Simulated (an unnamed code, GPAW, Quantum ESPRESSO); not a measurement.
# Angle-resolved view of monolayer PdS2, part 4 of 8

How far below the vacuum do the levels of monolayer PdS2 lie, and where along the normal do they sit? Spin–orbit coupling is left out of the bands unless a step names it.

unnamed code, Quantum ESPRESSO 7.5 and GPAW 26.7.0; DFT, PBEsol, plane-wave PAW, default files, scalar-relativistic (the session's first sound run).

So far, gap on the k-mesh (eV): step 3 (relaxing the atoms, PBEsol) 1.40; step 4 (bands by layer, PBEsol) 1.39; step 5 (Quantum ESPRESSO: self-consistent run) 1.39.

### 7. Projected DOS and spectra

Level of this step: DFT, PBEsol, plane waves, ultrasoft GBRV pseudopotentials, scalar-relativistic (Quantum ESPRESSO).

projwfc.x splits the states by atom and shell, which the spectra need, since each shell has its own cross section.

File projwfc.in:

```
&projwfc
  prefix = 'pes'
  outdir = './tmp'
  filpdos = 'pes'
  ngauss = 0
  degauss = 0.00882
  DeltaE = 0.05
  Emin = -31.54
  Emax = 10.46
/
```

On the command line:

```
$ OMP_NUM_THREADS=1 mpirun -n 4 projwfc.x -in projwfc.in > projwfc.out
```

The program printed:

```text
[banner, memory and clock lines left out]
Program PROJWFC v.7.5 starts

          URL

     ./tmp/pes.save/

     IMPORTANT: XC functional enforced from input :
     Exchange-correlation= PBESOL
                           (   1   4  10   8   0   0   0)
     Any further DFT definition will be discarded
     Please, verify this is what you really want

     negative rho (up, down):  1.595E-01 0.000E+00

     Gaussian broadening (read from input): ngauss,degauss=   0    0.008820

     Calling projwave ....
     one sub-group per band group will be used

     linear algebra parallelized on   4 procs

  Problem Sizes
  natomwfc =           40
  nx       =           20
  nbnd     =           37
  nkstot   =           16
  npwx     =         3452
  nkb      =          108

     Atomic states used for projection
     (read from pseudopotential files):

     state #   1: atom   1 (S  ), wfc  1 (l=0 m= 1)
     state #   2: atom   1 (S  ), wfc  2 (l=1 m= 1)
     state #   3: atom   1 (S  ), wfc  2 (l=1 m= 2)
     state #   4: atom   1 (S  ), wfc  2 (l=1 m= 3)
     state #   5: atom   2 (S  ), wfc  1 (l=0 m= 1)
     state #   6: atom   2 (S  ), wfc  2 (l=1 m= 1)
     state #   7: atom   2 (S  ), wfc  2 (l=1 m= 2)
     state #   8: atom   2 (S  ), wfc  2 (l=1 m= 3)
     state #   9: atom   3 (Pd ), wfc  1 (l=1 m= 1)
     state #  10: atom   3 (Pd ), wfc  1 (l=1 m= 2)
     state #  11: atom   3 (Pd ), wfc  1 (l=1 m= 3)
     state #  12: atom   3 (Pd ), wfc  2 (l=2 m= 1)
     state #  13: atom   3 (Pd ), wfc  2 (l=2 m= 2)
     state #  14: atom   3 (Pd ), wfc  2 (l=2 m= 3)
     state #  15: atom   3 (Pd ), wfc  2 (l=2 m= 4)
     state #  16: atom   3 (Pd ), wfc  2 (l=2 m= 5)
     state #  17: atom   3 (Pd ), wfc  3 (l=0 m= 1)
     state #  18: atom   3 (Pd ), wfc  4 (l=1 m= 1)
     state #  19: atom   3 (Pd ), wfc  4 (l=1 m= 2)
     state #  20: atom   3 (Pd ), wfc  4 (l=1 m= 3)
     state #  21: atom   4 (Pd ), wfc  1 (l=1 m= 1)
     state #  22: atom   4 (Pd ), wfc  1 (l=1 m= 2)
     state #  23: atom   4 (Pd ), wfc  1 (l=1 m= 3)
     state #  24: atom   4 (Pd ), wfc  2 (l=2 m= 1)
     state #  25: atom   4 (Pd ), wfc  2 (l=2 m= 2)
     state #  26: atom   4 (Pd ), wfc  2 (l=2 m= 3)
     state #  27: atom   4 (Pd ), wfc  2 (l=2 m= 4)
     state #  28: atom   4 (Pd ), wfc  2 (l=2 m= 5)
     state #  29: atom   4 (Pd ), wfc  3 (l=0 m= 1)
     state #  30: atom   4 (Pd ), wfc  4 (l=1 m= 1)
     state #  31: atom   4 (Pd ), wfc  4 (l=1 m= 2)
     state #  32: atom   4 (Pd ), wfc  4 (l=1 m= 3)
     state #  33: atom   5 (S  ), wfc  1 (l=0 m= 1)
     state #  34: atom   5 (S  ), wfc  2 (l=1 m= 1)
     state #  35: atom   5 (S  ), wfc  2 (l=1 m= 2)
     state #  36: atom   5 (S  ), wfc  2 (l=1 m= 3)
     state #  37: atom   6 (S  ), wfc  1 (l=0 m= 1)
     state #  38: atom   6 (S  ), wfc  2 (l=1 m= 1)
     state #  39: atom   6 (S  ), wfc  2 (l=1 m= 2)
     state #  40: atom   6 (S  ), wfc  2 (l=1 m= 3)

 k =   0.0000000000  0.0000000000  0.0000000000
==== e(   1) =   -52.51506 eV ====
     psi = 0.385*[#  10]+0.385*[#  22]+0.066*[#   9]+0.066*[#  21]+0.045*[#  11]
          +0.045*[#  23]+0.001*[#   3]+0.001*[#   7]+0.001*[#  35]+0.001*[#  39]

    |psi|^2 = 1.000
==== e(   2) =   -52.51093 eV ====
     psi = 0.367*[#  10]+0.367*[#  22]+0.066*[#   9]+0.066*[#  21]+0.060*[#  11]
          +0.060*[#  23]+0.002*[#  19]+0.002*[#  31]+0.001*[#   4]+0.001*[#   8]
          +0.001*[#  36]+0.001*[#  40]
    |psi|^2 = 1.000
==== e(   3) =   -52.47045 eV ====
     psi = 0.426*[#  11]+0.426*[#  23]+0.070*[#  10]+0.070*[#  22]
    |psi|^2 = 1.000
==== e(   4) =   -52.46597 eV ====
     psi = 0.440*[#  11]+0.440*[#  23]+0.053*[#  10]+0.053*[#  22]+0.002*[#  20]
          +0.002*[#  32]+0.001*[#   3]+0.001*[#   7]+0.001*[#  35]+0.001*[#  39]

    |psi|^2 = 1.000
==== e(   5) =   -51.64227 eV ====
     psi = 0.433*[#   9]+0.433*[#  21]+0.057*[#  10]+0.057*[#  22]+0.009*[#  11]
          +0.009*[#  23]
    |psi|^2 = 1.000
==== e(   6) =   -51.64140 eV ====
     psi = 0.433*[#   9]+0.433*[#  21]+0.057*[#  10]+0.057*[#  22]+0.009*[#  11]
          +0.009*[#  23]
    |psi|^2 = 1.000
==== e(   7) =   -17.76280 eV ====
     psi = 0.176*[#   1]+0.176*[#   5]+0.176*[#  33]+0.176*[#  37]+0.098*[#  17]
          +0.098*[#  29]+0.012*[#   2]+0.012*[#   6]+0.012*[#  34]+0.012*[#  38]
          +0.010*[#  12]+0.010*[#  24]+0.004*[#   4]+0.004*[#   8]+0.004*[#  36]
          +0.004*[#  40]+0.003*[#  13]+0.003*[#  25]+0.002*[#   3]+0.002*[#   7]
          +0.002*[#  35]+0.002*[#  39]
    |psi|^2 = 0.997
==== e(   8) =   -16.82336 eV ====
     psi = 0.196*[#   1]+0.196*[#   5]+0.196*[#  33]+0.196*[#  37]+0.039*[#  15]
          +0.039*[#  27]+0.011*[#   2]+0.011*[#   6]+0.011*[#  34]+0.011*[#  38]
          +0.009*[#   4]+0.009*[#   8]+0.009*[#  36]+0.009*[#  40]+0.009*[#   3]
          +0.009*[#   7]+0.009*[#  35]+0.009*[#  39]+0.006*[#  16]+0.006*[#  28]
          +0.003*[#  14]+0.003*[#  26]
    |psi|^2 = 0.996
==== e(   9) =   -13.46201 eV ====
     psi = 0.182*[#   1]+0.182*[#   5]+0.182*[#  33]+0.182*[#  37]+0.052*[#  19]
          +0.052*[#  31]+0.035*[#  18]+0.035*[#  30]+0.012*[#   3]+0.012*[#   7]
          +0.012*[#  35]+0.012*[#  39]+0.007*[#  20]+0.007*[#  32]+0.005*[#   2]
          +0.005*[#   6]+0.005*[#  34]+0.005*[#  38]+0.003*[#   4]+0.003*[#   8]
          +0.003*[#  36]+0.003*[#  40]+0.001*[#  10]+0.001*[#  22]
    |psi|^2 = 0.997
==== e(  10) =   -13.03432 eV ====
     psi = 0.194*[#   1]+0.194*[#   5]+0.194*[#  33]+0.194*[#  37]+0.069*[#  20]
          +0.069*[#  32]+0.013*[#   4]+0.013*[#   8]+0.013*[#  36]+0.013*[#  40]
          +0.007*[#  19]+0.007*[#  31]+0.002*[#   3]+0.002*[#   7]+0.002*[#  35]
          +0.002*[#  39]+0.002*[#   2]+0.002*[#   6]+0.002*[#  34]+0.002*[#  38]
          +0.001*[#  11]+0.001*[#  23]
    |psi|^2 = 0.997
==== e(  11) =    -8.88795 eV ====
     psi = 0.144*[#  16]+0.144*[#  28]+0.092*[#   4]+0.092*[#   8]+0.092*[#  36]
          +0.092*[#  40]+0.047*[#  14]+0.047*[#  26]+0.040*[#   3]+0.040*[#   7]
[...]
+0.004*[#  15]+0.004*[#  27]+0.001*[#  17]+0.001*[#  29]
    |psi|^2 = 0.991
==== e(  12) =    -7.75226 eV ====
     psi = 0.103*[#   3]+0.103*[#   7]+0.103*[#  35]+0.103*[#  39]+0.102*[#  13]
[...]
+0.001*[#  37]
    |psi|^2 = 0.990
==== e(  13) =    -7.52413 eV ====
     psi = 0.164*[#  15]+0.164*[#  27]+0.092*[#   4]+0.092*[#   8]+0.092*[#  36]
[...]
+0.013*[#  29]+0.002*[#  13]+0.002*[#  25]
    |psi|^2 = 0.990
==== e(  14) =    -7.08129 eV ====
     psi = 0.090*[#   3]+0.090*[#   7]+0.090*[#  35]+0.090*[#  39]+0.079*[#  13]
[...]
+0.028*[#  26]+0.021*[#  16]+0.021*[#  28]
[...]
+0.001*[#  26]
[...]
+0.002*[#  28]
[...]
k =   0.0000000000  0.1632295605  0.0000000000
[...]
+0.001*[#  36]+0.001*[#  40]
[...]
psi = 0.428*[#  11]+0.428*[#  23]+0.068*[#  10]+0.068*[#  22]
[...]
+0.009*[#  23]
[...]
+0.009*[#  23]
[...]
+0.002*[#   3]+0.002*[#   7]+0.002*[#  35]+0.002*[#  39]
[...]
+0.005*[#  16]+0.005*[#  28]+0.003*[#  14]+0.003*[#  26]
[...]
+0.001*[#  11]+0.001*[#  23]
[...]
+0.001*[#  31]
[...]
+0.012*[#  19]+0.012*[#  31]+0.001*[#  12]+0.001*[#  24]
[...]
+0.001*[#  24]
[...]
+0.001*[#  16]+0.001*[#  18]+0.001*[#  28]+0.001*[#  30]
[...]
+0.003*[#  33]+0.003*[#  37]+0.003*[#  19]+0.003*[#  31]
[...]
+0.001*[#  10]+0.001*[#  22]
[...]
+0.001*[#  37]
[...]
+0.006*[#  33]+0.006*[#  37]+0.002*[#  18]+0.002*[#  30]
[...]
+0.001*[#  31]
[...]
+0.002*[#   5]+0.002*[#  33]+0.002*[#  37]
[...]
+0.002*[#  17]+0.002*[#  29]
[...]
+0.001*[#  20]+0.001*[#  32]
[...]
+0.001*[#  31]
[...]
+0.006*[#  39]
[...]
+0.001*[#   5]+0.001*[#  33]+0.001*[#  37]
[...]
+0.002*[#  32]+0.001*[#  18]+0.001*[#  30]
[...]
+0.002*[#  12]+0.002*[#  24]+0.001*[#  19]+0.001*[#  31]
[...]
+0.001*[#  16]+0.001*[#  28]
[...]
+0.002*[#   5]+0.002*[#  33]+0.002*[#  37]
[...]
k =   0.0000000000  0.3264591209  0.0000000000
[...]
psi = 0.431*[#  11]+0.431*[#  23]+0.065*[#  10]+0.065*[#  22]
[...]
psi = 0.439*[#  11]+0.439*[#  23]+0.056*[#  10]+0.056*[#  22]
[...]
+0.002*[#  34]+0.002*[#  38]
[...]
+0.001*[#  19]+0.001*[#  31]
[...]
+0.003*[#  38]+0.003*[#  19]+0.003*[#  31]
[...]
+0.001*[#  33]+0.001*[#  37]
[...]
+0.002*[#  31]+0.001*[#  15]+0.001*[#  27]
[...]
+0.003*[#  28]+0.002*[#  18]+0.002*[#  30]
[...]
k =   0.0000000000 -0.4896886814  0.0000000000
[...]
psi = 0.436*[#  11]+0.436*[#  23]+0.060*[#  10]+0.060*[#  22]
[...]
psi = 0.436*[#  11]+0.436*[#  23]+0.060*[#  10]+0.060*[#  22]
[...]
+0.002*[#  25]+0.001*[#  18]+0.001*[#  30]
[...]
+0.002*[#  25]+0.001*[#  18]+0.001*[#  30]
[...]
+0.003*[#   5]+0.003*[#  33]+0.003*[#  37]
[...]
+0.003*[#   5]+0.003*[#  33]+0.003*[#  37]
[...]
k =   0.1666666667  0.0000000000  0.0000000000
[...]
psi = 0.427*[#  11]+0.427*[#  23]+0.068*[#  10]+0.068*[#  22]
[...]
+0.001*[#   5]+0.001*[#  33]+0.001*[#  37]
[...]
+0.002*[#  30]+0.001*[#  20]+0.001*[#  32]
[...]
+0.003*[#  24]+0.002*[#  16]+0.002*[#  28]
[...]
k =   0.1666666667  0.1632295605  0.0000000000
[...]
psi = 0.429*[#  11]+0.429*[#  23]+0.067*[#  10]+0.067*[#  22]
[...]
+0.002*[#  26]+0.001*[#  18]+0.001*[#  30]
[...]
+0.030*[#  27]+0.014*[#   1]+0.014*[#   5]+0.014*
[... cut ...]
[...]
+0.002*[#  19]+0.002*[#  31]
[...]
+0.001*[#  30]
[...]
+0.005*[#  33]+0.005*[#  37]+0.002*[#  19]+0.002*[#  31]
[...]
+0.004*[#  31]
[...]
+0.002*[#   1]+0.002*[#   5]+0.002*[#  33]+0.002*[#  37]
[...]
+0.002*[#  18]+0.002*[#  30]
[...]
+0.003*[#  33]+0.003*[#  37]
[...]
+0.002*[#  13]+0.002*[#  25]
[...]
+0.004*[#  12]+0.004*[#  24]+0.001*[#  17]+0.001*[#  29]
[...]
+0.001*[#  19]+0.001*[#  31]
[...]
+0.004*[#  16]+0.004*[#  28]+0.001*[#  13]+0.001*[#  25]
[...]
+0.003*[#  25]+0.002*[#  20]+0.002*[#  32]
[...]
+0.004*[#  27]+0.003*[#  16]+0.003*[#  28]
[...]
+0.001*[#  28]
[...]
+0.001*[#  24]
[...]
k =   0.3333333333 -0.4896886814  0.0000000000
[...]
+0.053*[#  23]
[...]
+0.053*[#  23]
[...]
psi = 0.434*[#  11]+0.434*[#  23]+0.061*[#  10]+0.061*[#  22]
[...]
psi = 0.434*[#  11]+0.434*[#  23]+0.061*[#  10]+0.061*[#  22]
[...]
+0.009*[#  23]
[...]
+0.009*[#  23]
[...]
+0.002*[#  27]+0.001*[#  12]+0.001*[#  24]
[...]
+0.002*[#  27]+0.001*[#  12]+0.001*[#  24]
[...]
+0.002*[#  34]+0.002*[#  38]+0.001*[#  20]+0.001*[#  32]
[...]
+0.002*[#  34]+0.002*[#  38]+0.001*[#  20]+0.001*[#  32]
[...]
|psi|^2 = 0.993
==== e(  13) =    -7.20019 eV ====
     psi = 0.059*[#   3]+0.059*[#   7]+0.059*[#  35]+0.059*[#  39]+0.055*[#  16]
[...]
+0.002*[#  12]+0.002*[#  24]
    |psi|^2 = 0.991
==== e(  14) =    -7.20019 eV ====
     psi = 0.059*[#   3]+0.059*[#   7]+0.059*[#  35]+0.059*[#  39]+0.055*[#  16]
[...]
+0.002*[#  12]+0.002*[#  24]
    |psi|^2 = 0.991
==== e(  15) =    -6.94037 eV ====
     psi = 0.099*[#   2]+0.099*[#   6]+0.099*[#  34]+0.099*[#  38]+0.040*[#  16]
[...]
+0.003*[#  20]+0.003*[#  32]+0.002*[#  17]+0.002*[#  29]
    |psi|^2 = 0.993
==== e(  16) =    -6.94037 eV ====
     psi = 0.099*[#   2]+0.099*[#   6]+0.099*[#  34]+0.099*[#  38]+0.040*[#  16]
[...]
+0.003*[#  20]+0.003*[#  32]+0.002*[#  17]+0.002*[#  29]
    |psi|^2 = 0.993
==== e(  17) =    -5.14590 eV ====
     psi = 0.216*[#  16]+0.216*[#  28]+0.078*[#  14]+0.078*[#  26]+0.059*[#  15]
[...]
|psi|^2 = 0.989
==== e(  18) =    -5.14590 eV ====
     psi = 0.216*[#  16]+0.216*[#  28]+0.078*[#  14]+0.078*[#  26]+0.059*[#  15]
[...]
|psi|^2 = 0.989
==== e(  19) =    -4.53263 eV ====
     psi = 0.190*[#  13]+0.190*[#  25]+0.062*[#   4]+0.062*[#   8]+0.062*[#  36]
[...]
+0.017*[#  32]+0.013*[#  15]+0.013*[#  27]+0.010*[#   2]+0.010*[#   6]
          +0.010*[#  34]+0.010*[#  38]+0.009*[#   1]+0.009*[#   5]+0.009*[#  33]
          +0.009*[#  37]+0.005*[#  18]+0.005*[#  30]+0.004*[#  19]+0.004*[#  31]
          +0.003*[#  12]+0.003*[#  24]
    |psi|^2 = 0.992
==== e(  20) =    -4.53263 eV ====
     psi = 0.190*[#  13]+0.190*[#  25]+0.062*[#   4]+0.062*[#   8]+0.062*[#  36]
          +0.062*[#  40]+0.032*[#   3]+0.032*[#   7]+0.032*[#  35]+0.032*[#  39]
          +0.019*[#  14]+0.019*[#  26]+0.019*[#  16]+0.019*[#  28]+0.017*[#  20]
          +0.017*[#  32]+0.013*[#  15]+0.013*[#  27]+0.010*[#   2]+0.010*[#   6]
          +0.010*[#  34]+0.010*[#  38]+0.009*[#   1]+0.009*[#   5]+0.009*[#  33]
          +0.009*[#  37]+0.005*[#  18]+0.005*[#  30]+0.004*[#  19]+0.004*[#  31]
          +0.003*[#
```

Numbers from this step:

| Item | Value |
| --- | --- |
| gap from the DOS mesh | 1.391 eV |
| share of occupied states in no projected shell | 0.0074 of the occupied states in the window |

The DOS has structure finer than the step of the table below, so its rows give means over 1 eV, whole bins alone (the curve runs from -17.4 to 5.68 eV). Peaks (eV: height): total -6.4: 9.93, -3.0: 7.62, -2.3: 10.5, -1.5: 11.3; Pd 4d -6.4: 2.49, -3.0: 4.8, -2.3: 8.04, -1.5: 7.92; S 3p -6.4: 6.48, -4.5: 4.7, 1.8: 3.34, 3.1: 4.44; S 3s -14.8: 5.02, -11.5: 5.24; Pd 5p -14.8: 1.26, -11.4: 0.727, 4.8: 3.51, 5.5: 2.24.

Table of DOS by E, zero at the valence-band maximum; means over each step; values in states/eV/cell:

```csv
E (eV),total,Pd 4d,S 3p,S 3s,Pd 5p,Pd 5s
-16,0.282,0.00704,0.0213,0.193,0.0172,0.0429
-15,3.71,0.110,0.351,2.52,0.596,0.122
-14,0.0120,9.2e-4,0.00131,0.00904,7.3e-4,7.7e-6
-13,0,0,0,0,0,0
-12,1.89,0.171,0.164,1.34,0.108,0.103
-11,2.11,0.118,0.159,1.56,0.223,0.0510
-10,0,0,0,0,0,0
-9,0,0,0,0,0,0
-8,0,0,0,0,0,0
-7,1.14,0.330,0.711,0.0191,0.0270,0.0385
-6,3.94,1.10,2.48,0.0608,0.123,0.140
-5,4.57,1.41,2.72,0.172,0.174,0.0564
-4,4.10,1.36,2.36,0.110,0.162,0.0701
-3,5.87,3.59,1.93,0.123,0.146,0.0287
-2,8.72,6.32,1.91,0.0900,0.209,0.123
-1,5.79,3.13,2.10,0.106,0.0977,0.313
0,1.88,0.491,1.26,0.0342,0.0278,0.0451
1,0.377,0.143,0.184,0.0243,0.0133,6.2e-4
2,3.74,0.977,2.17,0.241,0.205,0.0143
3,3.80,0.347,2.61,0.282,0.302,0.0611
4,0.124,0.00768,0.0637,0.00534,0.0297,0.00467
5,4.22,0.0746,0.550,0.156,2.10,0.434
```

This run's widths, added to any smearing of the DOS itself: Gaussian 0.1 eV, Lorentzian 0.2 eV plus 0.08 an eV of depth. The intensity by binding energy, zero at the valence-band maximum; values in % of the maximum within 13 eV:

```csv
binding energy (eV),21.2 eV,40.8 eV,60 eV,1486.7 eV,5950 eV
-1,2.65,2.04,2.18,2.23,2.43
0,29.5,15.8,18.6,18.6,19.7
1,63.2,52.7,54.9,55.4,58.6
2,88.5,90.1,89.7,89.4,86.9
3,69.2,61.9,63.5,63.5,63.0
4,42.2,25.6,29.1,29.3,30.9
5,44.7,24.2,28.5,29.0,31.8
6,33.4,16.9,20.3,20.4,22.2
7,14.2,7.20,8.70,8.95,10.4
8,3.33,2.02,2.45,2.89,4.58
9,1.61,1.29,1.65,2.47,5.40
10,0.987,1.46,2.10,4.15,11.4
11,-,4.10,6.48,15.1,45.2
12,-,4.13,6.37,14.5,43.1
13,-,1.46,2.27,5.15,15.2
14,-,1.77,2.98,7.27,22.3
15,-,3.38,6.05,15.5,48.8
16,-,1.47,2.59,6.60,20.8
17,-,0.580,0.968,2.32,7.10
```

Spectra as before, but with a recipe of its own (widths, and in some runs the light), which changes peak heights and what is resolved: Gaussian 0.1 eV, Lorentzian 0.2 eV plus 0.08 times the binding energy, linear light, analyser at 30°, emission 30° from the normal, Fermi edge at 300 K; some photon energies differ too.

[end of part 4 of 8]

[Logs are printed without paths, hosts, clocks, repeated set-up lines and the standing remarks that a program may print on its own settings, such as how far it seeks lower states.]

[Hosts, paths, dates, database ids (printed as entryN), source tags and the programs' standing remarks are cut or masked in the printed files.]

[Maps of the electrostatic potential energy from the unnamed code leave out the sawtooth potential of an applied field or a dipole correction, so their vacuum need not be flat; work functions include it.]
